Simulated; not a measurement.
Entries from a set of simulations; values are calculated unless marked as measured.

## NaCl (Pm-3m): the cell at rest

The structure is cubic, space group Pm-3m (No. 221). The conventional cell has a = 3.447 Å, b = 3.447 Å, c = 3.447 Å, α = 90.00°, β = 90.00°, γ = 90.00°. Nearest to Na lie 8 Cl at 2.99 Å. Cl has 8 Na at 2.99 Å nearest. Farther neighbours and most contacts between anions are not listed.

```
Na Cl
1.0
     3.44730    0.00000    0.00000
     0.00000    3.44730    0.00000
     0.00000    0.00000    3.44730
Na Cl
1 1
Direct
  0.00000 0.00000 0.00000
  0.50000 0.50000 0.50000
```

```yaml
method: DFT PBEsol, scalar-relativistic, plane waves, PAW; PAW set soft_1
program: unnamed code
settings_of_one_run: cutoff 420 eV, 8×8×8 k-mesh, fixed occupations, PAW set soft 1
cost: 3 runs, 3.1 s in all on 4 threads of Arm Neoverse V2, shared host (the runs of this entry)
notes: The PAW files were made for PBE and serve the other functionals too.
space_group_after_relaxation_within_0p01_a: Pm-3m
lattice_constant_a: 3.447 Å
lattice_constant_b: 3.447 Å
lattice_constant_c: 3.447 Å
volume_per_atom: 20.5 Å³
gap_on_the_k_mesh: 4.00 eV
```

The forces vanish by symmetry and the pressure is -0.009 GPa, within the tolerances set. The cell now holds 20.48 Å³/atom. The relaxation keeps the symmetry of its start, so it says nothing on stability against lower symmetry.

[Logs are printed without paths, hosts, clocks, repeated set-up lines and the standing remarks that a program may print on its own settings, such as how far it seeks lower states.]

[Hosts, paths, dates, database ids (printed as entryN), source tags and the programs' standing remarks are cut or masked in the printed files.]
